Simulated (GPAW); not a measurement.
# TiZnO3 (R-3): the Ti K absorption edge

Aim: the near-edge shape at the Ti K edge of TiZnO3 (R-3), and what the core hole does to it.

Program: GPAW 26.7.0. Level of theory: X-ray absorption from dipole matrix elements to empty bands, plane-wave PAW LDA. Results are calculated unless marked as measured.

Most raw output is cut from this account.

### Step 1. Set-up

It takes space group R-3 (No. 148, trigonal). The conventional cell has a = 5.129 Å, b = 5.129 Å, c = 14.084 Å, α = 90.00°, β = 90.00°, γ = 120.00°. Nearest to Zn lie 6 O at 2.05 to 2.26 Å. Nearest to Ti lie 6 O at 1.89 to 2.11 Å. Nearest to O lie 2 Ti at 1.89 to 2.11 Å and 2 Zn at 2.05 to 2.26 Å. Farther neighbours and most contacts between anions are not listed.

### Step 2. Ground state of the crystal

The ground state comes first: it tells whether the system has a gap, which decides how the excited electron is treated.

File scf.py:

```python
import numpy as np
from ase import Atoms
from ase.parallel import parprint, paropen
from gpaw import GPAW, PW, FermiDirac, Mixer, MixerDif, setup_paths
from gpaw.test import gen
setup_paths.insert(0, '.')
gen('Ti', name='nch1s', xcname='LDA', corehole=(1, 0, 0), write_xml=True)
from gpaw.mpi import world
world.barrier()

atoms = Atoms('Zn2Ti2O6',
    cell=[[2.56460013, 1.48067258, 4.69462364],
     [-2.56460013, 1.48067258, 4.69462364],
     [0, -2.96134515, 4.69462364]],
    scaled_positions=[[0.360676, 0.360676, 0.360676],
     [0.639324, 0.639324, 0.639324],
     [0.145602, 0.145602, 0.145602],
     [0.854398, 0.854398, 0.854398],
     [0.77646, 0.436772, 0.0505],
     [0.436772, 0.0505, 0.77646],
     [0.0505, 0.77646, 0.436772],
     [0.563228, 0.9495, 0.22354],
     [0.22354, 0.563228, 0.9495],
     [0.9495, 0.22354, 0.563228]],
    pbc=True)
atoms.calc = calc = GPAW(legacy_gpaw=True, mode=PW(500), xc='LDA', setups={2: 'nch1s'},
    kpts={'size': (6, 6, 6), 'gamma': True}, occupations=FermiDirac(0.05),
    charge=0, mixer=Mixer(0.1, 5, 50), maxiter=150,
    convergence={'density': 0.0001}, txt='scf.txt')
energy = atoms.get_potential_energy() + calc.get_reference_energy()
ef = calc.get_fermi_level()
out = dict(energy=energy, fermi=ef, forces=atoms.get_forces().tolist())
parprint(f'all-electron energy {energy:.4f} eV, Fermi level {ef:.4f} eV')
ev = np.array([[calc.get_eigenvalues(k, s) for k in range(len(calc.get_ibz_k_points()))] for s in range(calc.get_number_of_spins())])
out['homo'], out['lumo'], out['counts'] = ev[ev < ef].max(), ev[ev > ef].min(), sorted(set((ev < ef).sum((0, 2)).tolist()))
out['filled'] = (ev[:, 0] < ef).sum(1).tolist()
import json
with paropen('out.json', 'w') as f:
    json.dump(out, f)
```

The run is started by

```
> OMP_NUM_THREADS=1 mpirun -n 4 gpaw python scf.py
```

Run time: 2 min. Hardware: 4 MPI ranks of Arm Neoverse V2, shared host; peak memory 0.37 GiB.

The mesh shows a gap of 3.02 eV, so the hole is first treated in a charged cell, without the excited electron.

### Step 3. Spectrum without a core hole, Ti atom 3

This cheap baseline ignores the attraction of the hole: it shows the absorber's empty states as they are in the ground state. The data set with a hole of occupation 0 only carries the core orbital.

The absorber has 3 O at 1.89 Å and 3 O at 2.11 Å (distorted octahedral, site symmetry 3).

File xas.py:

```python
import numpy as np
from ase import Atoms
from ase.parallel import parprint, paropen
from gpaw import GPAW, PW, FermiDirac, Mixer, MixerDif, setup_paths
from gpaw.test import gen
setup_paths.insert(0, '.')
gen('Ti', name='nch1s', xcname='LDA', corehole=(1, 0, 0), write_xml=True)
from gpaw.mpi import world
world.barrier()

atoms = Atoms('Zn2Ti2O6',
    cell=[[2.56460013, 1.48067258, 4.69462364],
     [-2.56460013, 1.48067258, 4.69462364],
     [0, -2.96134515, 4.69462364]],
    scaled_positions=[[0.360676, 0.360676, 0.360676],
     [0.639324, 0.639324, 0.639324],
     [0.145602, 0.145602, 0.145602],
     [0.854398, 0.854398, 0.854398],
     [0.77646, 0.436772, 0.0505],
     [0.436772, 0.0505, 0.77646],
     [0.0505, 0.77646, 0.436772],
     [0.563228, 0.9495, 0.22354],
     [0.22354, 0.563228, 0.9495],
     [0.9495, 0.22354, 0.563228]],
    pbc=True)
atoms.calc = calc = GPAW(legacy_gpaw=True, mode=PW(500), xc='LDA', setups={2: 'nch1s'},
    kpts={'size': (6, 6, 6), 'gamma': True}, occupations=FermiDirac(0.02),
    charge=0, mixer=Mixer(0.1, 5, 50), maxiter=150,
    convergence={'density': 0.0001}, txt='scf.txt')
energy = atoms.get_potential_energy() + calc.get_reference_energy()
ef = calc.get_fermi_level()
out = dict(energy=energy, fermi=ef, forces=atoms.get_forces().tolist())
parprint(f'all-electron energy {energy:.4f} eV, Fermi level {ef:.4f} eV')
ev = np.array([[calc.get_eigenvalues(k, s) for k in range(len(calc.get_ibz_k_points()))] for s in range(calc.get_number_of_spins())])
out['homo'], out['lumo'], out['counts'] = ev[ev < ef].max(), ev[ev > ef].min(), sorted(set((ev < ef).sum((0, 2)).tolist()))
out['filled'] = (ev[:, 0] < ef).sum(1).tolist()

from ase.units import Ha
from gpaw.xas import dipole_matrix_elements
nb = int(calc.get_number_of_electrons() / 2) + 77
top, nb = nb, nb + 8 + nb // 12
nscf = calc.fixed_density(kpts={'size': (5, 5, 5), 'gamma': True}, nbands=nb,
    convergence={'bands': top, 'eigenstates': 1e-5}, maxiter=60, txt='nscf.txt')
cell = atoms.cell.array
ops = [cell.T @ U.T @ np.linalg.inv(cell.T) for U in nscf.wfs.kd.symmetry.op_scc]
filled = [42]  # bands filled in the ground state, by spin
E = np.arange(-25, 34, 0.1)
fwhm = np.interp(E, [4, 25], [0.94, 3.5])
Y, X, zero, highest = 0, 0, 1e9, 1e9
for spin in range(nscf.get_number_of_spins()):
    wfs = nscf.wfs
    A = dipole_matrix_elements(wfs.setups[2])
    eps = np.zeros((wfs.kd.nibzkpts, nb))
    d = np.zeros((3, A.shape[1], wfs.kd.nibzkpts, nb), complex)
    for kpt in wfs.kpt_u:
        if kpt.s == spin and 2 in kpt.P_ani:
            eps[kpt.k] = kpt.eps_n * Ha
            d[:, :, kpt.k] = (kpt.weight * wfs.nspins / 2) ** 0.5 * np.inner(A, kpt.P_ani[2])
    world.sum(eps)
    world.sum(d)
    T = np.einsum('amkn,bmkn->abkn', d, d.conj()).real
    T = sum(np.einsum('ai,ijkn,bj->abkn', R, T, R) for R in ops) / len(ops)
    empty = np.ones_like(eps, bool) & (np.arange(nb) >= filled[spin])
    zero, highest = min(zero, eps[empty].min()), min(highest, eps[:, top - 1].min())
    lines = [(eps, T, empty)] if spin == 0 else lines + [(eps, T, empty)]
for eps, T, empty in lines:
    f = np.einsum('aakn->akn', T).reshape(3, -1)
    x = eps.ravel() - zero
    w = np.interp(x, E, fwhm) / 2.35482
    g = np.exp(-0.5 * ((E[:, None] - x) / w) ** 2) / (w * (2 * np.pi) ** 0.5)
    Y = Y + (f * empty.ravel()) @ g.T
    X = X + (f * ~empty.ravel()) @ g.T
out.update(E=E.round(2).tolist(), xas=Y.tolist(), xes=X.tolist(), zero=zero, valid=highest - zero, nk=len(eps), nb=nb)
for i in range(0, len(E), 10):
    parprint(f'{E[i]:7.2f}', *(f'{v:10.3e}' for v in Y[:, i]))
import json
with paropen('out.json', 'w') as f:
    json.dump(out, f)
```

The run is started by

```
> OMP_NUM_THREADS=1 mpirun -n 4 gpaw python xas.py
```

It took 3.9 min on 4 MPI ranks; peak memory 0.59 GiB.

The Ti K spectrum, Ti atom 3, no core hole (energy from the lowest empty level; intensity scaled to a mean of 1 over the first 20 eV; polarised curves are means over the symmetry-equivalent atoms):

```tsv
E (eV)	isotropic	ε ⊥ c	ε ∥ c
-2.0	0.00	0.00	0.00
-1.4	0.00	0.00	0.00
-0.8	0.00	0.00	0.00
-0.2	0.05	0.05	0.03
0.4	0.18	0.22	0.11
1.0	0.22	0.24	0.19
1.6	0.08	0.08	0.09
2.2	0.18	0.20	0.14
2.8	0.54	0.71	0.20
3.4	0.54	0.74	0.13
4.0	0.32	0.43	0.09
4.6	0.29	0.38	0.12
5.2	0.12	0.16	0.06
5.8	0.15	0.16	0.11
6.4	0.26	0.26	0.28
7.0	0.34	0.29	0.44
7.6	0.40	0.33	0.56
8.2	0.42	0.31	0.64
8.8	0.39	0.26	0.64
9.4	0.40	0.28	0.65
10.0	0.46	0.37	0.64
10.6	0.62	0.59	0.67
11.2	0.94	0.96	0.92
11.8	1.34	1.31	1.39
12.4	1.63	1.48	1.93
13.0	1.74	1.43	2.37
13.6	1.69	1.24	2.57
14.2	1.54	1.04	2.54
14.8	1.42	0.93	2.40
15.4	1.40	0.96	2.28
16.0	1.52	1.15	2.26
16.6	1.78	1.54	2.26
17.2	2.13	2.08	2.22
17.8	2.46	2.62	2.12
18.4	2.62	2.95	1.96
19.0	2.55	2.94	1.78
19.6	2.31	2.67	1.60
20.2	2.03	2.32	1.46
20.8	1.81	2.02	1.39
21.4	1.65	1.80	1.36
22.0	1.53	1.62	1.36
22.6	1.42	1.46	1.36
23.2	1.32	1.30	1.36
23.8	1.23	1.17	1.33
24.4	1.15	1.08	1.30
25.0	1.10	1.01	1.28
25.6	1.08	0.98	1.29
26.2	1.10	0.99	1.32
26.8	1.14	1.03	1.36
27.4	1.18	1.09	1.37
28.0	1.23	1.17	1.34
28.6	1.27	1.27	1.28
29.2	1.32	1.38	1.19
29.8	1.35	1.48	1.10
30.4	1.39	1.57	1.03
31.0	1.42	1.63	0.99
31.6	1.45	1.67	0.99
```

Main maxima below 30 eV (height): 0.8 eV (0.24), 3.1 eV (0.62), 13.1 eV (1.74) and 18.5 eV (2.62). A K edge sees empty p states. The weak features of the first eV are p character mixed into the empty d bands; the main 4p edge lies above them.

The same matrix elements for filled bands give the Ti K emission of Ti atom 3 (ground-state approximation; energy from the lowest empty level, largest value 1):

```tsv
E (eV)	emission
-24.00	0.00
-23.25	0.00
-22.50	0.00
-21.75	0.00
-21.00	0.00
-20.25	0.06
-19.50	0.53
-18.75	0.92
-18.00	0.10
-17.25	0.00
-16.50	0.00
-15.75	0.00
-15.00	0.00
-14.25	0.00
-13.50	0.00
-12.75	0.00
-12.00	0.00
-11.25	0.00
-10.50	0.00
-9.75	0.00
-9.00	0.02
-8.25	0.23
-7.50	0.30
-6.75	0.18
-6.00	0.29
-5.25	0.49
-4.50	0.54
-3.75	0.45
-3.00	0.16
-2.25	0.01
-1.50	0.00
-0.75	0.00
0.00	0.00
0.75	0.00
1.50	0.00
2.25	0.00
3.00	0.00
```

Emission maxima: -19.0 eV (1.00), -7.8 eV (0.33) and -4.4 eV (0.54).

### Step 4. Reference energy of the supercell

The photon energy needs a difference of total energies, so the cell and mesh of the coming hole run are first run without a hole.

File scf.py:

```python
import numpy as np
from ase import Atoms
from ase.parallel import parprint, paropen
from gpaw import GPAW, PW, FermiDirac, Mixer, MixerDif, setup_paths
from gpaw.test import gen
setup_paths.insert(0, '.')
gen('Ti', name='nch1s', xcname='LDA', corehole=(1, 0, 0), write_xml=True)
from gpaw.mpi import world
world.barrier()

atoms = Atoms('Zn6Ti6O18',
    cell=[[0, -2.96134515, 4.69462364],
     [0, 5.9226903, 4.69462364],
     [-7.69380039, -4.44201773, 0]],
    scaled_positions=[[0.721352, 0.360676, 0],
     [0.05468533, 0.02734267, 0.33333333],
     [0.38801867, 0.69400933, 0.66666667],
     [0.278648, 0.639324, 0],
     [0.61198133, 0.30599067, 0.33333333],
     [0.94531467, 0.97265733, 0.66666667],
     [0.291204, 0.145602, 0],
     [0.62453733, 0.81226867, 0.33333333],
     [0.95787067, 0.47893533, 0.66666667],
     [0.708796, 0.854398, 0],
     [0.04212933, 0.52106467, 0.33333333],
     [0.37546267, 0.18773133, 0.66666667],
     [0.71373067, 0.55000133, 0.88677067],
     [0.047064, 0.216668, 0.220104],
     [0.38039733, 0.88333467, 0.55343733],
     [0.08447467, 0.17925733, 0.87124267],
     [0.417808, 0.845924, 0.204576],
     [0.75114133, 0.51259067, 0.53790933],
     [0.72925867, 0.53447333, 0.24198667],
     [0.062592, 0.20114, 0.57532],
     [0.39592533, 0.86780667, 0.90865333],
     [0.91552533, 0.82074267, 0.12875733],
     [0.24885867, 0.48740933, 0.46209067],
     [0.582192, 0.154076, 0.795424],
     [0.28626933, 0.44999867, 0.11322933],
     [0.61960267, 0.11666533, 0.44656267],
     [0.952936, 0.783332, 0.779896],
     [0.27074133, 0.46552667, 0.75801333],
     [0.60407467, 0.13219333, 0.09134667],
     [0.937408, 0.79886, 0.42468]],
    pbc=True)
atoms.calc = calc = GPAW(legacy_gpaw=True, mode=PW(500), xc='LDA', setups={6: 'nch1s'},
    kpts={'size': (4, 3, 3), 'gamma': True}, occupations=FermiDirac(0.02),
    charge=0, mixer=Mixer(0.1, 5, 50), maxiter=150,
    convergence={'density': 0.0001}, txt='scf.txt')
energy = atoms.get_potential_energy() + calc.get_reference_energy()
ef = calc.get_fermi_level()
out = dict(energy=energy, fermi=ef, forces=atoms.get_forces().tolist())
parprint(f'all-electron energy {energy:.4f} eV, Fermi level {ef:.4f} eV')
ev = np.array([[calc.get_eigenvalues(k, s) for k in range(len(calc.get_ibz_k_points()))] for s in range(calc.get_number_of_spins())])
out['homo'], out['lumo'], out['counts'] = ev[ev < ef].max(), ev[ev > ef].min(), sorted(set((ev < ef).sum((0, 2)).tolist()))
out['filled'] = (ev[:, 0] < ef).sum(1).tolist()
import json
with paropen('out.json', 'w') as f:
    json.dump(out, f)
```

The run is started by

```
> OMP_NUM_THREADS=1 mpirun -n 4 gpaw python scf.py
```

Run time: 5.7 min. Hardware: 4 MPI ranks; peak memory 0.64 GiB; 23 min of CPU time.

Reference energy: -468502.968 eV with the cores included.

### Step 5. Spectrum with FCH, Ti atom 3

The holes are 5.6 Å apart. In GPAW the data set carries the hole's charge, so charge=0 means a charged cell and charge=-1 a neutral one. The excited electron is left out and a uniform background balances the charge. After the field has converged, empty bands are computed with the density fixed and the dipole matrix elements are summed.

File xas.py:

```python
import numpy as np
from ase import Atoms
from ase.parallel import parprint, paropen
from gpaw import GPAW, PW, FermiDirac, Mixer, MixerDif, setup_paths
from gpaw.test import gen
setup_paths.insert(0, '.')
gen('Ti', name='fch1s', xcname='LDA', corehole=(1, 0, 1), write_xml=True)
from gpaw.mpi import world
world.barrier()

atoms = Atoms('Zn6Ti6O18',
    cell=[[0, -2.96134515, 4.69462364],
     [0, 5.9226903, 4.69462364],
     [-7.69380039, -4.44201773, 0]],
    scaled_positions=[[0.721352, 0.360676, 0],
     [0.05468533, 0.02734267, 0.33333333],
     [0.38801867, 0.69400933, 0.66666667],
     [0.278648, 0.639324, 0],
     [0.61198133, 0.30599067, 0.33333333],
     [0.94531467, 0.97265733, 0.66666667],
     [0.291204, 0.145602, 0],
     [0.62453733, 0.81226867, 0.33333333],
     [0.95787067, 0.47893533, 0.66666667],
     [0.708796, 0.854398, 0],
     [0.04212933, 0.52106467, 0.33333333],
     [0.37546267, 0.18773133, 0.66666667],
     [0.71373067, 0.55000133, 0.88677067],
     [0.047064, 0.216668, 0.220104],
     [0.38039733, 0.88333467, 0.55343733],
     [0.08447467, 0.17925733, 0.87124267],
     [0.417808, 0.845924, 0.204576],
     [0.75114133, 0.51259067, 0.53790933],
     [0.72925867, 0.53447333, 0.24198667],
     [0.062592, 0.20114, 0.57532],
     [0.39592533, 0.86780667, 0.90865333],
     [0.91552533, 0.82074267, 0.12875733],
     [0.24885867, 0.48740933, 0.46209067],
     [0.582192, 0.154076, 0.795424],
     [0.28626933, 0.44999867, 0.11322933],
     [0.61960267, 0.11666533, 0.44656267],
     [0.952936, 0.783332, 0.779896],
     [0.27074133, 0.46552667, 0.75801333],
     [0.60407467, 0.13219333, 0.09134667],
     [0.937408, 0.79886, 0.42468]],
    pbc=True)
atoms.calc = calc = GPAW(legacy_gpaw=True, mode=PW(500), xc='LDA', setups={6: 'fch1s'},
    kpts={'size': (4, 3, 3), 'gamma': True}, occupations=FermiDirac(0.02),
    charge=0, mixer=Mixer(0.1, 5, 50), maxiter=150,
    convergence={'density': 0.0001}, txt='scf.txt')
energy = atoms.get_potential_energy() + calc.get_reference_energy()
ef = calc.get_fermi_level()
out = dict(energy=energy, fermi=ef, forces=atoms.get_forces().tolist())
parprint(f'all-electron energy {energy:.4f} eV, Fermi level {ef:.4f} eV')
ev = np.array([[calc.get_eigenvalues(k, s) for k in range(len(calc.get_ibz_k_points()))] for s in range(calc.get_number_of_spins())])
out['homo'], out['lumo'], out['counts'] = ev[ev < ef].max(), ev[ev > ef].min(), sorted(set((ev < ef).sum((0, 2)).tolist()))
out['filled'] = (ev[:, 0] < ef).sum(1).tolist()

from ase.units import Ha
from gpaw.xas import dipole_matrix_elements
nb = int(calc.get_number_of_electrons() / 2) + 223
top, nb = nb, nb + 8 + nb // 12
nscf = calc.fixed_density(kpts={'size': (4, 3, 3), 'gamma': True}, nbands=nb,
    convergence={'bands': top, 'eigenstates': 1e-5}, maxiter=60, txt='nscf.txt')
cell = atoms.cell.array
ops = [cell.T @ U.T @ np.linalg.inv(cell.T) for U in nscf.wfs.kd.symmetry.op_scc]
filled = [126]  # bands filled in the ground state, by spin
E = np.arange(-6, 34, 0.1)
fwhm = np.interp(E, [4, 25], [0.94, 3.5])
Y, X, zero, highest = 0, 0, 1e9, 1e9
for spin in range(nscf.get_number_of_spins()):
    wfs = nscf.wfs
    A = dipole_matrix_elements(wfs.setups[6])
    eps = np.zeros((wfs.kd.nibzkpts, nb))
    d = np.zeros((3, A.shape[1], wfs.kd.nibzkpts, nb), complex)
    for kpt in wfs.kpt_u:
        if kpt.s == spin and 6 in kpt.P_ani:
            eps[kpt.k] = kpt.eps_n * Ha
            d[:, :, kpt.k] = (kpt.weight * wfs.nspins / 2) ** 0.5 * np.inner(A, kpt.P_ani[6])
    world.sum(eps)
    world.sum(d)
    T = np.einsum('amkn,bmkn->abkn', d, d.conj()).real
    T = sum(np.einsum('ai,ijkn,bj->abkn', R, T, R) for R in ops) / len(ops)
    empty = np.ones_like(eps, bool) & (np.arange(nb) >= filled[spin])
    zero, highest = min(zero, eps[empty].min()), min(highest, eps[:, top - 1].min())
    lines = [(eps, T, empty)] if spin == 0 else lines + [(eps, T, empty)]
for eps, T, empty in lines:
    f = np.einsum('aakn->akn', T).reshape(3, -1)
    x = eps.ravel() - zero
    w = np.interp(x, E, fwhm) / 2.35482
    g = np.exp(-0.5 * ((E[:, None] - x) / w) ** 2) / (w * (2 * np.pi) ** 0.5)
    Y = Y + (f * empty.ravel()) @ g.T
    X = X + (f * ~empty.ravel()) @ g.T
out.update(E=E.round(2).tolist(), xas=Y.tolist(), xes=X.tolist(), zero=zero, valid=highest - zero, nk=len(eps), nb=nb)
for i in range(0, len(E), 10):
    parprint(f'{E[i]:7.2f}', *(f'{v:10.3e}' for v in Y[:, i]))
import json
with paropen('out.json', 'w') as f:
    json.dump(out, f)
```

The run is started by

```
> OMP_NUM_THREADS=1 mpirun -n 4 gpaw python xas.py
```

Run time: 16 min. Hardware: 4 MPI ranks; peak memory 1.1 GiB; 63 min of CPU time.

The Ti K spectrum, Ti atom 3, full core hole (charged cell) (energy from the lowest empty level; intensity scaled to a mean of 1 over the first 20 eV; polarised curves are means over the symmetry-equivalent atoms):

```tsv
E (eV)	isotropic	ε ⊥ c	ε ∥ c
-2.0	0.00	0.00	0.00
-1.5	0.00	0.00	0.00
-1.0	0.00	0.00	0.01
-0.5	0.04	0.02	0.07
0.0	0.11	0.07	0.20
0.5	0.07	0.04	0.11
1.0	0.04	0.05	0.02
1.5	0.21	0.31	0.02
2.0	0.47	0.67	0.05
2.5	0.43	0.62	0.05
3.0	0.17	0.24	0.03
3.5	0.08	0.08	0.08
4.0	0.16	0.14	0.19
4.5	0.17	0.16	0.18
5.0	0.14	0.16	0.11
5.5	0.19	0.24	0.10
6.0	0.23	0.28	0.12
6.5	0.15	0.19	0.09
7.0	0.12	0.13	0.09
7.5	0.20	0.20	0.20
8.0	0.33	0.30	0.40
8.5	0.43	0.35	0.59
9.0	0.50	0.38	0.75
9.5	0.54	0.38	0.84
10.0	0.54	0.37	0.88
10.5	0.56	0.39	0.88
11.0	0.63	0.49	0.91
11.5	0.78	0.67	0.99
12.0	1.04	0.97	1.17
12.5	1.42	1.38	1.51
13.0	1.82	1.75	1.96
13.5	2.09	1.94	2.39
14.0	2.17	1.91	2.70
14.5	2.09	1.72	2.85
15.0	1.94	1.49	2.84
15.5	1.78	1.30	2.73
16.0	1.68	1.21	2.61
16.5	1.67	1.25	2.53
17.0	1.77	1.42	2.47
17.5	1.95	1.73	2.40
18.0	2.20	2.16	2.29
18.5	2.47	2.64	2.15
19.0	2.69	3.03	1.99
19.5	2.77	3.23	1.84
20.0	2.68	3.16	1.70
20.5	2.45	2.89	1.58
21.0	2.16	2.51	1.46
21.5	1.89	2.14	1.38
22.0	1.67	1.85	1.33
22.5	1.53	1.64	1.30
23.0	1.42	1.48	1.30
23.5	1.34	1.36	1.30
24.0	1.27	1.25	1.30
24.5	1.21	1.16	1.30
25.0	1.15	1.08	1.29
25.5	1.11	1.02	1.28
26.0	1.08	0.98	1.27
26.5	1.07	0.96	1.28
27.0	1.08	0.97	1.30
27.5	1.10	0.99	1.32
28.0	1.14	1.04	1.34
28.5	1.18	1.10	1.34
29.0	1.23	1.18	1.32
29.5	1.27	1.27	1.27
30.0	1.32	1.37	1.21
30.5	1.35	1.46	1.14
31.0	1.39	1.55	1.07
31.5	1.41	1.61	1.01
32.0	1.43	1.65	0.98
```

Main maxima below 30 eV (height): 0.1 eV (0.11), 2.2 eV (0.50), 5.9 eV (0.23), 14.0 eV (2.17) and 19.5 eV (2.77). 

The hole costs E(hole) − E(ground) = 4965.67 eV, and the lowest empty level of the hole cell on the spectrum's mesh lies at 5.71 eV, which puts the zero at 4971.38 eV. One term is added: -22.68 eV, since the hole is spin-paired here and a spin-polarised one costs that much less in the free atom (computed apart). The photon energy is then 4948.70 eV. The tabulated edge of the element is 4966 eV. The functional and the charged cell's background leave an error in such absolute values: in the free atom LDA prices this hole 13.2 eV below PBE (computed apart), and PBE is itself good to a few eV.

(Part 1 of 2 ends here.)

[Logs are printed without paths, hosts, clocks, repeated set-up lines and the standing remarks that a program may print on its own settings, such as how far it seeks lower states.]

[Hosts, paths, dates, database ids (printed as entryN), source tags and the programs' standing remarks are cut or masked in the printed files.]

[Lists of maxima count a maximum above −3 eV only where it reaches 4 % of the highest in the window and stands out from its surroundings by 2 % of it (1.5 % where it reaches 55 %); shoulders and weaker maxima are passed over, and of the rest the first, up to two pre-edge ones and the few strongest are named.]
